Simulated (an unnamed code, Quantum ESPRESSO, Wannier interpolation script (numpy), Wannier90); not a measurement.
# Sb: spin Hall conductivity from Wannier functions, part 2 of 3

Aim: the intrinsic spin Hall conductivity of Sb and its change with filling.

Quantum ESPRESSO and Wannier90; PBE, plane waves, spinors with spin–orbit coupling; Wannier interpolation.

So far. Step 2 (Self-consistent run): The run, held to time reversal, converged; its Fermi energy lies at 10.56 eV on this program's zero.

### 7. Check of the interpolation

Level of this step: PBE plane-wave DFT on spinors with spin-orbit coupling, PseudoDojo norm-conserving fully relativistic potentials; Wannier interpolation (Wannier90).

Before any sum the model is held against the path.

File w.win:

```
(the same file with)
geninterp = true
```

Launch:

```console
> OMP_NUM_THREADS=1 postw90.x w > geninterp.out
```

The program printed:

```text
[excerpt: banners, tables of k-points and intermediate centres left out]
                                    SYSTEM
                                    ------
                              Lattice Vectors (Ang)
                    a_1     2.154200   1.243728   3.758000
                    a_2    -2.154200   1.243728   3.758000
                    a_3     0.000000  -2.487456   3.758000
                   Unit Cell Volume:      60.41148  (Ang^3)
                        Reciprocal-Space Vectors (Ang^-1)
                    b_1     1.458357   0.841983   0.557316
                    b_2    -1.458357   0.841983   0.557316
                    b_3    -0.000000  -1.683966   0.557316
 *----------------------------------------------------------------------------*
 |   Site       Fractional Coordinate          Cartesian Coordinate (Ang)     |
 +----------------------------------------------------------------------------+
 | sb   1   0.23349   0.23349   0.23349   |    0.00000  -0.00000   2.63237    |
 | sb   2   0.76651   0.76651   0.76651   |   -0.00000  -0.00000   8.64163    |
 *----------------------------------------------------------------------------*
 *-------------------------------- POSTW90 -----------------------------------*
 |  Number of Wannier Functions               :                16             |
 |  Number of electrons per state             :                 1             |
 |  Scissor shift applied to conduction bands :             0.000             |
 |  Number of valence bands                   :       not defined             |
 |  Fermi energy (eV)                         :             0.000             |
 |  Output verbosity (1=low, 5=high)          :                 1             |
 |  Timing Level (1=low, 5=high)              :                 1             |
[... cut ...]
 *----------------------------------------------------------------------------*
 *----------------------------------------------------------------------------*
 *------------------------Generic Band Interpolation--------------------------*
 |  Compute Properties at given k-points      :                 T             |
 |  Calculate band gradients                  :                 F             |
 |  Write data into a single file             :                 T             |
 *----------------------------------------------------------------------------*
 *---------------------------------- K-MESH ----------------------------------*
 +----------------------------------------------------------------------------+
 |                    Distance to Nearest-Neighbour Shells                    |
 |                    ------------------------------------                    |
 |          Shell             Distance (Ang^-1)          Multiplicity         |
 |          -----             -----------------          ------------         |
 +----------------------------------------------------------------------------+
 | The b-vectors are chosen automatically                                     |
 | The following shells are used:                       1,  2                 |
 +----------------------------------------------------------------------------+
 |                        Shell   # Nearest-Neighbours                        |
 |                        -----   --------------------                        |
 |                          1               2                                 |
 |                          2               6                                 |
 +----------------------------------------------------------------------------+
 | Completeness relation is fully satisfied [Eq. (B1), PRB 56, 12847 (1997)]  |
 +----------------------------------------------------------------------------+
 |                  b_k Vectors (Ang^-1) and Weights (Ang^2)                  |
 |                  ----------------------------------------                  |
 |            No.         b_k(x)      b_k(y)      b_k(z)        w_b           |
 |            ---        --------------------------------     --------        |
 +----------------------------------------------------------------------------+
 |                           b_k Directions (Ang^-1)                          |
 |                           -----------------------                          |
 |            No.           x           y           z                         |
 |            ---        --------------------------------                     |
 +----------------------------------------------------------------------------+
 Reading restart information from file w.chk :
 written on   at 19:30:55 ... done
 *---------------------------------------------------------------------------*
 |                      Generic Band Interpolation routines                  |
 *---------------------------------------------------------------------------*
 |                                All done.                                  |
 *---------------------------------------------------------------------------*
 *===========================================================================*
 *===========================================================================*
 All done: postw90 exiting
```

Wannier model against the run's bands. The electronic bands at the labelled points (eV, zero at the Fermi level; # counts the bands kept):

| point | #7 | #8 | #9 | #10 | #11 | #12 | #13 | #14 |
| --- | --- | --- | --- | --- | --- | --- | --- | --- |
| Γ | -1.57 | -1.57 | 1.98 | 1.98 | 2.79 | 2.79 | 3.03 | 3.03 |
| halfway | -0.84 | -0.84 | 0.94 | 0.94 | 1.50 | 1.50 | 1.77 | 1.77 |
| T | -0.60 | -0.60 | -0.02 | -0.02 | 0.30 | 0.30 | 1.11 | 1.11 |
| halfway | -0.42 | -0.42 | 0.20 | 0.20 | 3.48 | 3.48 | 3.94 | 3.94 |
| H2 | -0.79 | -0.79 | 0.67 | 0.67 | 5.45 | 5.45 | 5.57 | 5.57 |
| halfway | -2.84 | -2.84 | 2.66 | 2.66 | 3.28 | 3.28 | 5.82 | 5.82 |
| H0 | -0.79 | -0.79 | 0.67 | 0.67 | 5.45 | 5.45 | 5.57 | 5.57 |
| halfway | -1.60 | -1.60 | 0.32 | 0.32 | 3.00 | 3.00 | 3.51 | 3.51 |
| L | -0.35 | -0.35 | -0.24 | -0.24 | 0.21 | 0.21 | 0.49 | 0.49 |
| halfway | -1.05 | -1.05 | 0.99 | 0.99 | 1.53 | 1.53 | 1.62 | 1.62 |
| Γ | -1.57 | -1.57 | 1.98 | 1.98 | 2.79 | 2.79 | 3.03 | 3.03 |

The same for DFT:

| point | #7 | #8 | #9 | #10 | #11 | #12 | #13 | #14 |
| --- | --- | --- | --- | --- | --- | --- | --- | --- |
| Γ | -1.57 | -1.57 | 1.83 | 1.83 | 2.61 | 2.61 | 2.94 | 2.94 |
| T | -0.60 | -0.60 | -0.02 | -0.02 | 0.30 | 0.30 | 1.11 | 1.11 |
| H2 | -0.79 | -0.79 | 0.65 | 0.65 | 4.53 | 4.53 | 4.73 | 4.73 |
| H0 | -0.79 | -0.79 | 0.65 | 0.65 | 4.53 | 4.53 | 4.73 | 4.73 |
| L | -0.35 | -0.35 | -0.24 | -0.24 | 0.21 | 0.21 | 0.49 | 0.49 |
| Γ | -1.57 | -1.57 | 1.83 | 1.83 | 2.61 | 2.61 | 2.94 | 2.94 |

This step gave:

| Property | Result |
| --- | --- |
| miss along the path near the Fermi energy, r.m.s. | 0.0197 eV |
| miss along the path near the Fermi energy, largest | 0.0386 eV |

### 8. Berry-phase sums

Now the model is summed over the zone. Several meshes show the convergence; the finer ones use the symmetry of the state to skip equivalent points.

A script takes Wannier90's subspace and gauge as they are, with no iterations of its own, and reads the exact spin matrices. Pairs of states closer than 0.02 eV are damped in the spin and orbital sums (the key broadening serves the optics alone). Meshes are rounded to multiples of the Wannier mesh, and the results are averaged over the point group, which imposes its zeros and equalities. 

File berry.in:

```
seed = w
model = wannier90
reduce_mesh = true
fermi_energy = 10.56483
temperature = 300
threads = 2
electrons = 10
meshes = 28 28 28  60 60 60  88 88 88
outer_window = -2.38 17.54
frozen_window = -2.38 10.96
broadening = 0.05
```

Launch:

```console
> python berry.py berry.in
```

The program printed:

```text
Wannier interpolation of Berry-phase quantities

 bands 26, functions 16, k-points 64 (4 4 4), neighbours 8
 states in the outer window: 16 to 24; frozen: 10 to 14
 subspace: Omega_I = 25.6929 A^2 [...]; least singular value of the projections 5.87e-01; [...]; share on the trial orbitals 0.9915
 total spread 37.5162 A^2
   n      centre (A)                     spread (A^2)
   1    0.0000    0.0000    2.6253     1.5477
   2    0.0000    0.0000    2.6253     1.5477
   3    0.0000    0.0000    2.6012     2.6017
   4    0.0000    0.0000    2.6012     2.6017
   5    0.0000   -0.0669    2.6715     2.6148
   6    0.0000   -0.0669    2.6715     2.6148
[...]
sums are averaged over 24 operations of the point group (12 with time reversal)
 Fermi level of the model for 10 electrons at 300 K: 10.5255 eV (-39 meV from the typed one)
 model ready after 4 s

 anomalous Hall conductivity at the Fermi level (S/cm)
   mesh            T = 0: yz          zx          xy    |  T: yz          zx          xy       seconds   points summed
   28   28   28          0.0         0.0         0.0  |         0.0         0.0         0.0       6.4     21952
   60   60   60          0.0         0.0         0.0  |         0.0         0.0         0.0       6.4     22016
   88   88   88          0.0         0.0         0.0  |         0.0         0.0         0.0      18.9     65536
 mesh 28 28 28: spin Hall z:xy x:yz y:zx     887.9     546.2     555.1; orbital    -614.5    -817.0      22.6; Nernst   0.000   0.000   0.000
 mesh 60 60 60: spin Hall z:xy x:yz y:zx     907.7     556.8     565.8; orbital    -616.3    -783.2      21.4; Nernst   0.000   0.000   0.000
 mesh 88 88 88: spin Hall z:xy x:yz y:zx     907.8     562.6     571.8; orbital    -618.2    -779.6      20.0; Nernst   0.000   0.000   0.000
 largest part removed by the averaging on the shifted mesh 28 28 28 (noise of model and mesh): ahc 0, shc 13, ohc 11

 at the Fermi level, T = 300 K: states below 10.000, density of states 0.137 /eV a cell
[...]
plasma energies xx yy zz (eV):    1.439    1.439    1.739
[...]
spin Hall conductivity ((hbar/e) S/cm); rows current, columns field
   x       -19.1        0.0        0.0
             0.0       19.1      562.6
             0.0     -571.8        0.0
   y         0.0       19.1     -562.6
            19.1        0.0        0.0
           571.8        0.0        0.0
   z         0.0      907.8        0.0
          -907.8        0.0        0.0
             0.0        0.0        0.0
 orbital (atom-centred) Hall conductivity ((hbar/e) S/cm); rows current, columns field
   x       307.8        0.0        0.0
             0.0     -307.8     -779.6
             0.0      -20.0        0.0
   y         0.0     -307.8      779.6
          -307.8        0.0        0.0
            20.0        0.0        0.0
   z         0.0     -618.2        0.0
           618.2        0.0        0.0
             0.0        0.0        0.0
[...]
done after 36 s
```

Run time: 36 s. Hardware: 2 threads; peak memory 0.12 GiB; 71 s of CPU time.

Counting electrons on the dense mesh moves the Fermi energy by -39 meV from the typed one; the mesh and smearing of the self-consistent run and the miss of the model all enter. All sums of the script use the moved value.

The model follows the run's bands within 0.4 eV of the Fermi energy to 20 meV r.m.s. and 39 meV at worst, inside the 50 and 400 meV that were set as limits.

On the meshes from coarse to fine the spin Hall component z:xy at 300 K reads 888, 908 and 908 (hbar/e) S/cm. The last step changes it by under 1 %, so at the Fermi energy the sum has settled for this model.

T = 300 K, mesh [88, 88, 88]; the frozen window ends at +0.4 eV, and values beyond are untested. Table of spin Hall conductivity by shift of the Fermi energy, zero at the neutral filling; values in (hbar/e) S/cm:

| shift of the Fermi energy (eV) | z:xy | x:yz | y:zx |
| --- | --- | --- | --- |
| -1.50 | 362 | -101 | -112 |
| -1.40 | 276 | -69.2 | -64.3 |
| -1.35 | 246 | -48.6 | -37.5 |
| -1.25 | 190 | 0 | 18.1 |
| -1.20 | 166 | 31 | 49.4 |
| -1.10 | 151 | 91.7 | 99.1 |
| -1.00 | 152 | 123 | 135 |
| -0.95 | 152 | 132 | 147 |
| -0.85 | 154 | 143 | 160 |
| -0.75 | 162 | 154 | 170 |
| -0.70 | 169 | 161 | 176 |
| -0.60 | 189 | 177 | 192 |
| -0.55 | 208 | 187 | 201 |
| -0.45 | 267 | 213 | 224 |
| -0.35 | 392 | 245 | 250 |
| -0.30 | 486 | 259 | 260 |
| -0.20 | 658 | 313 | 314 |
| -0.10 | 799 | 450 | 456 |
| -0.05 | 859 | 513 | 522 |
| 0.00 | 908 | 563 | 572 |
| 0.05 | 935 | 605 | 610 |
| 0.10 | 912 | 636 | 628 |
| 0.20 | 705 | 618 | 562 |
| 0.30 | 456 | 544 | 474 |
| 0.35 | 342 | 501 | 436 |
| 0.45 | 184 | 439 | 384 |
| 0.55 | 213 | 486 | 430 |
| 0.60 | 246 | 492 | 447 |
| 0.70 | 226 | 429 | 413 |
| 0.75 | 200 | 382 | 377 |
| 0.85 | 149 | 294 | 302 |
| 0.95 | 109 | 227 | 242 |
| 1.00 | 91.9 | 200 | 216 |
| 1.10 | 60.8 | 156 | 173 |
| 1.20 | 36.4 | 123 | 139 |
| 1.25 | 26.6 | 110 | 124 |
| 1.35 | 10.3 | 87.4 | 98.2 |
| 1.40 | 3.4 | 78.6 | 87.2 |
| 1.50 | -8.9 | 63.2 | 66.8 |

The orbital current is built from atom-centred L of all projected shells; its size, and at times its sign, hang on that choice and on the model.

T = 300 K, mesh [88, 88, 88]; the frozen window ends at +0.4 eV, and values beyond are untested. Orbital Hall conductivity against shift of the Fermi energy, zero at the neutral filling; values in (hbar/e) S/cm:

| shift of the Fermi energy (eV) | z:xy | x:yz | y:zx |
| --- | --- | --- | --- |
| -1.50 | -1012 | -514 | -1072 |
| -1.35 | -1192 | -556 | -1131 |
| -1.20 | -1175 | -507 | -1066 |
| -1.05 | -1036 | -323 | -933 |
| -0.95 | -1005 | -268 | -824 |
| -0.80 | -981 | -355 | -670 |
| -0.65 | -948 | -473 | -524 |
| -0.50 | -883 | -606 | -378 |
| -0.35 | -797 | -791 | -244 |
| -0.20 | -676 | -984 | -121 |
| -0.05 | -622 | -843 | -23.6 |
| 0.00 | -618 | -780 | 20 |
| 0.05 | -624 | -704 | 69.7 |
| 0.20 | -638 | -502 | 286 |
| 0.35 | -592 | -380 | 640 |
| 0.50 | -466 | -164 | 1006 |
| 0.65 | -243 | 90.4 | 1040 |
| 0.80 | -205 | 280 | 715 |
| 0.95 | -243 | 334 | 464 |
| 1.05 | -290 | 315 | 354 |
| 1.20 | -368 | 256 | 252 |
| 1.35 | -432 | 183 | 209 |
| 1.50 | -487 | 102 | 208 |

Lorentzian half width 0.05 eV; sound only where both levels lie in the frozen window. Interband conductivity against photon energy:

| photon energy (eV) | Re xx = Re yy (S/cm) | Re zz (S/cm) |
| --- | --- | --- |
| 0.0000 | 1078 | 652 |
| 0.2500 | 2381 | 1249 |
| 0.5000 | 11898 | 3374 |
| 0.7500 | 11828 | 4730 |
| 1.0000 | 12539 | 6358 |
| 1.2500 | 12789 | 8758 |
| 1.5000 | 11709 | 10748 |
| 1.7500 | 10696 | 13958 |
| 2.0000 | 9586 | 15080 |
| 2.2500 | 7416 | 11417 |
| 2.5000 | 5596 | 8150 |
| 2.7500 | 4344 | 6008 |
| 3.0000 | 3520 | 4568 |
| 3.2500 | 2966 | 3601 |
| 3.5000 | 2587 | 2942 |
| 3.7500 | 2211 | 2373 |
| 4.0000 | 1956 | 1969 |
| 4.2500 | 1787 | 1698 |
| 4.5000 | 1597 | 1488 |
| 4.7500 | 1469 | 1327 |
| 5.0000 | 1345 | 1202 |
| 5.2500 | 1265 | 1064 |
| 5.5000 | 1198 | 975 |
| 5.7500 | 1131 | 905 |
| 6.0000 | 1063 | 845 |

(Continued in part 3 of 3.)

[Logs and program files are shortened in this print: banners, set-up blocks, solver, clock and traceback lines can be left out without a mark of their own.]

[Logs are printed without paths, hosts, clocks, repeated set-up lines and the standing remarks that a program may print on its own settings, such as how far it seeks lower states.]

[Hosts, paths, dates, database ids (printed as entryN), source tags and the programs' standing remarks are cut or masked in the printed files.]

[Where a cell is said to come from a database of computed structures, the database is the Materials Project.]

[Lattice constants of own cells that a recipe calls measured were typed without a cited source.]

[This study's Quantum ESPRESSO runs used version 7.5.]
